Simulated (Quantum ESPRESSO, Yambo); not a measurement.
**CdTe (F-43m): changed settings of a GW run in Yambo**

What do changed inputs do to GW on CdTe (F-43m)?

Program: Yambo 5.3.0. Level of theory: PBE and many-body steps on it, plane waves. Results are calculated unless marked as measured.

Most raw output is cut from this account.

## Step 1: The structure

It takes space group F-43m (No. 216, cubic). The conventional cell has a = 6.480 Å, b = 6.480 Å, c = 6.480 Å, α = 90.00°, β = 90.00°, γ = 90.00°. Nearest to Cd lie 4 Te at 2.81 Å. Nearest to Te lie 4 Cd at 2.81 Å. Farther neighbours and most contacts between anions are not listed.

Coordinates:

```xyz
2
Lattice="0.0000 3.2400 3.2400 3.2400 0.0000 3.2400 3.2400 3.2400 0.0000" Properties=species:S:1:pos:R:3 pbc="T T T"
Cd    0.0000    0.0000    0.0000
Te    1.6200    1.6200    1.6200
```

The cell and positions come from the Crystallography Open Database and are kept as given unless a step says otherwise. Spin-orbit coupling is left out unless a step names it.

## Step 2: Base

This step: Yambo 5.3.0; G0W0 on PBE, plane waves, norm-conserving pseudopotentials.

G0W0 replaces the xc potential by the self-energy, built once from these orbitals. Only a window of levels is corrected, while the sums run over the empty bands that the input names.

File gw1.in:

```
HF_and_locXC
gw0
dyson
ppa
em1d
rim_cut
RandQpts= 1000000
RandGvec= 1 RL
EXXRLvcs= 94 Ry
VXCRLvcs= 376 Ry
Chimod= "HARTREE"
% BndsRnXp
 1 | 148 |
%
NGsBlkXp= 13 Ry
% LongDrXp
 1 | 1 | 1 |
%
% GbndRnge
 1 | 148 |
%
DysSolver= "n"
ExtendOut
PPAPntXp= 27.21138 eV
% QPkrange
 1 | 1 | 21 | 24 |
%
```

Command:

```bash
OMP_NUM_THREADS=1 mpirun -n 4 yambo -F gw1.in -J gw1 -C gw1 > gw1.log
```

Wall time 11 min (4 MPI ranks of Intel Xeon 6975P-C (Granite Rapids), shared host); peak memory 2.4 GiB; 42 min of CPU time.

This step gave:

* G0W0 gap on the points computed: 1.541 eV
* starting gap on the mesh: 0.7705 eV
* k of the valence top: 0, 0, 0
* k of the conduction bottom: 0, 0, 0
* least direct G0W0 gap on the computed points: 1.541 eV
* Z at the valence top: 0.7989
* Z at the conduction bottom: 0.8108

The gap on the mesh goes from 0.77 eV to 1.54 eV, a correction of +0.77 eV.

## Step 3: Scissors in G

gw2.in, as its differences from gw1.in of step 2:

```diff
@@ -27 +27,4 @@
 %
+% GfnQP_E
+ 1.0 | 1.0 | 1.0 |
+%
```

Command:

```bash
OMP_NUM_THREADS=1 mpirun -n 4 yambo -F gw2.in -J gw2,gw1_W -C gw2 > gw2.log
```

It took 88 s on 4 MPI ranks; peak memory 2.4 GiB; 5.9 min of CPU time.

This step gave:

- G0W0 gap on the points computed: 1.638 eV
- starting gap on the mesh: 0.7705 eV
- k of the valence top: 0, 0, 0
- k of the conduction bottom: 0, 0, 0
- least direct G0W0 gap on the computed points: 1.638 eV
- Z at the valence top: 0.8014
- Z at the conduction bottom: 0.8214

The program's own table gives 1.817 eV, which is too large where the input levels are shifted: this version takes Σc at the unshifted level E₀, yet steps from the shifted one. The value above is the Newton step from E₀, E₀ + Z(Σc + Σx − Vxc), rebuilt from the printed columns.

## Step 4: Damping of G

gw5.in, as its differences from gw2.in of step 3:

```diff
@@ -27,4 +27,2 @@
 %
-% GfnQP_E
- 1.0 | 1.0 | 1.0 |
-%
+GDamping= 0.01 eV
```

Command:

```bash
OMP_NUM_THREADS=1 mpirun -n 4 yambo -F gw5.in -J gw5,gw1_W -C gw5 > gw5.log
```

Run time: 84 s. Hardware: 4 MPI ranks; peak memory 2.3 GiB; 5.6 min of CPU time.

Numbers from this step:

```
G0W0 gap on the points computed              : 1.541 eV
starting gap on the mesh                     : 0.7705 eV
k of the valence top                         : 0, 0, 0
k of the conduction bottom                   : 0, 0, 0
least direct G0W0 gap on the computed points : 1.541 eV
```

Against G0W0 in Yambo (4×4×4 mesh, 148 bands, screening to 176.9 eV, Godby-Needs plasmon pole), the gap moves by −0.0001 eV.

## Step 5: Exchange cutoff

File gw6.in:

```
HF_and_locXC
gw0
dyson
ppa
em1d
rim_cut
RandQpts= 1000000
RandGvec= 1 RL
EXXRLvcs= 23.5 Ry
VXCRLvcs= 376 Ry
Chimod= "HARTREE"
% BndsRnXp
 1 | 148 |
%
NGsBlkXp= 13 Ry
% LongDrXp
 1 | 1 | 1 |
%
% GbndRnge
 1 | 148 |
%
DysSolver= "n"
ExtendOut
PPAPntXp= 27.21138 eV
% QPkrange
 1 | 1 | 21 | 24 |
%
```

Command:

```bash
OMP_NUM_THREADS=1 mpirun -n 4 yambo -F gw6.in -J gw6,gw1_W -C gw6 > gw6.log
```

It took 82 s on 4 MPI ranks; peak memory 2.3 GiB.

Numbers from this step:

```
G0W0 gap on the points computed              : 1.405 eV
starting gap on the mesh                     : 0.7705 eV
k of the valence top                         : 0, 0, 0
k of the conduction bottom                   : 0, 0, 0
least direct G0W0 gap on the computed points : 1.405 eV
Z at the valence top                         : 0.7989
Z at the conduction bottom                   : 0.8108
```

## Step 6: Field direction

File gw7.in:

```
HF_and_locXC
gw0
dyson
ppa
em1d
rim_cut
RandQpts= 1000000
RandGvec= 1 RL
EXXRLvcs= 94 Ry
VXCRLvcs= 376 Ry
Chimod= "HARTREE"
% BndsRnXp
 1 | 148 |
%
NGsBlkXp= 13 Ry
% LongDrXp
 0 | 0 | 1 |
%
% GbndRnge
 1 | 148 |
%
DysSolver= "n"
ExtendOut
PPAPntXp= 27.21138 eV
% QPkrange
 1 | 1 | 21 | 24 |
%
```

Command:

```bash
OMP_NUM_THREADS=1 mpirun -n 4 yambo -F gw7.in -J gw7 -C gw7 > gw7.log
```

It took 9.3 min on 4 MPI ranks; peak memory 2.4 GiB; 37 min of CPU time.

This step gave:

```yaml
g0w0_gap_on_the_points_computed: 1.541 eV
starting_gap_on_the_mesh: 0.7705 eV
k_of_the_valence_top: 0, 0, 0
k_of_the_conduction_bottom: 0, 0, 0
least_direct_g0w0_gap_on_the_computed_points: 1.541 eV
```

Against G0W0 in Yambo (4×4×4 mesh, 148 bands, screening to 176.9 eV, Godby-Needs plasmon pole), the gap moves by +0.000 eV.

## Step 7: A database that isn't there

gw8.in, as its differences from gw7.in of step 6:

```diff
@@ -16,3 +16,3 @@
 % LongDrXp
- 0 | 0 | 1 |
+ 1 | 1 | 1 |
 %
@@ -27 +27,2 @@
 %
+GfnQPdb= "E < ./none/ndb.QP"
```

Command:

```bash
OMP_NUM_THREADS=1 mpirun -n 4 yambo -F gw8.in -J gw8,gw1_W -C gw8 > gw8.log
```

It took 84 s on 4 MPI ranks; peak memory 2.3 GiB; 5.6 min of CPU time.

The run ended normally, though the input holds a fault or crude settings.

The fault put into this input: a database that isn't there. It printed a gap of 1.54 eV, the value of the sound run: the program fell back on what its files hold, so an unchanged gap is no proof of convergence.

## Step 8: One G vector of screening

File gw9.in:

```
HF_and_locXC
gw0
dyson
ppa
em1d
rim_cut
RandQpts= 1000000
RandGvec= 1 RL
EXXRLvcs= 94 Ry
VXCRLvcs= 376 Ry
Chimod= "HARTREE"
% BndsRnXp
 1 | 148 |
%
NGsBlkXp= 1 RL
% LongDrXp
 1 | 1 | 1 |
%
% GbndRnge
 1 | 148 |
%
DysSolver= "n"
ExtendOut
PPAPntXp= 27.21138 eV
% QPkrange
 1 | 1 | 21 | 24 |
%
```

Command:

```bash
OMP_NUM_THREADS=1 mpirun -n 4 yambo -F gw9.in -J gw9 -C gw9 > gw9.log
```

Wall time 4.2 min (4 MPI ranks); peak memory 2.4 GiB; 17 min of CPU time.

The run ended normally, though the input holds a fault or crude settings.

The fault put into this input: one G vector of screening. It printed a gap of 2.29 eV, an artefact of the input.

## Step 9: Side by side

Times are wall times on 4 MPI ranks of Intel Xeon 6975P-C (Granite Rapids), shared host, good to a factor of about two.

| run | mesh | bands | screening cutoff (eV) | DFT gap (eV) | gap on the mesh (eV) | direct (eV) | time |
| --- | --- | --- | --- | --- | --- | --- | --- |
| base | 4×4×4 | 148 | 176.9 | 0.770 | 1.541 | 1.541 | 11 min |
| scissors in G | 4×4×4 | 148 | 176.9 | 0.770 | 1.638 | 1.638 | 88 s |
| damping of G | 4×4×4 | 148 | 176.9 | 0.770 | 1.541 | 1.541 | 84 s |
| exchange cutoff | 4×4×4 | 148 | 176.9 | 0.770 | 1.405 | 1.405 | 82 s |
| field direction | 4×4×4 | 148 | 176.9 | 0.770 | 1.541 | 1.541 | 9.3 min |

## Step 10: Outcome

| Item | Value |
| --- | --- |
| base | 1.541 eV |
| scissors in G | 1.638 eV |
| damping of G | 1.541 eV |
| exchange cutoff | 1.405 eV |
| field direction | 1.541 eV |
| known limits | not at the basis limit; no spin-orbit coupling; coarse k mesh |

Scissors in G: +0.097 eV against base (keys changed: GfnQP_E). Damping of G: no change against base (keys changed: GDamping). Exchange cutoff: −0.136 eV against base (keys changed: EXXRLvcs). Field direction: no change against base (keys changed: LongDrXp). Bands and cutoff are finite, so the gap is not at the basis limit. The miss can reach some tenths of an eV and take either sign; the mesh is an error of its own. In the G0W0 runs levels were corrected at 1 k point alone, so a gap called «on the mesh» is the least over those, and an edge elsewhere would be missed. The 4×4×4 mesh is coarse for this cell, which bears on the long-range parts of exchange and screening. The many-body steps are scalar-relativistic: spin-orbit coupling is not in them.

[Paths, hosts, dates, memory and timing lines, banners, echoed tables and standing remarks are left out of the program output.]

[Logs are printed without paths, hosts, clocks, repeated set-up lines and the standing remarks that a program may print on its own settings, such as how far it seeks lower states.]

[Runs of the session that timed out or met a known fault of the program may be left out.]

[Hosts, paths, dates, database ids (printed as entryN), source tags and the programs' standing remarks are cut or masked in the printed files.]

[This study's Quantum ESPRESSO runs used version 7.5.]
